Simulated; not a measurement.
# Monolayer H-MoS2 in a field along the normal: induced dipole (PBEsol)

A gate puts a field across monolayer H-MoS2. How large is the induced dipole, and what happens to the gap?

All values are computed: unnamed code, PBEsol, plane waves, no spin–orbit coupling; sawtooth field with a dipole correction, atoms held at their zero-field places, cell area 8.7 Å². The field is the one in the vacuum. Energy changes count from the zero-field run.

| field (V/Å) | dipole (e·Å) | energy change (meV) | gap on the path (eV) |
| --- | --- | --- | --- |
| 0.05 | 0.012 | -0.3 | 1.63 |
| 0.1 | 0.024 | -1.2 | 1.63 |
| 0.2 | 0.049 | -4.9 | 1.63 |
| 0.3 | ? | ? | ? |
| 0.4 | 0.098 | -19.5 | 1.63 |

**Fit.** A least-squares line through the shown values, as rounded, is dipole = 0.000 + 0.246 × field (V/Å); it misses them by 0.001 e·Å at most. The fit misses the rows by 0.000 e·Å on average, and their plain mean by 0.028 e·Å, so the fit does better. The slope is the electronic polarisability of the cell, α = 0.246 e·Å²/V. It also sets the energy, −αF²/2 for a sheet without a dipole of its own: -19.7 meV at 0.4 V/Å. From the weakest to the strongest field the gap on the path changes by +0.00 eV.

**The withheld row.** The prediction is 0.000 + 0.246 × (0.3) = 0.074 e·Å. The run gave dipole 0.073 e·Å, energy change -11.0 meV, gap on the path 1.63 eV. The miss in dipole is -0.001 e·Å, within the scatter of the fitted rows. The mean of the shown rows would have missed by +0.027 e·Å.

Ions don't move, so the lattice part of the screening is missing; semilocal functionals overestimate polarisabilities somewhat.

Measured cost of this study's runs, whether or not they are used above (MoS2, 3 atoms, k-mesh 12×12×1, cutoff 420 eV), all on 4 threads of Intel Xeon at 2.50GHz (Skylake/Cascade Lake), shared host:

| run | level | runs | wall time |
| --- | --- | --- | --- |
| relaxation of atoms | PBEsol+D3(BJ) | 1 | 14 s |
| SCF, states at listed k-points and DOS | PBEsol | 1 | 15 s |
| SCF and bands | PBEsol | 5 | 14 to 16 s each |
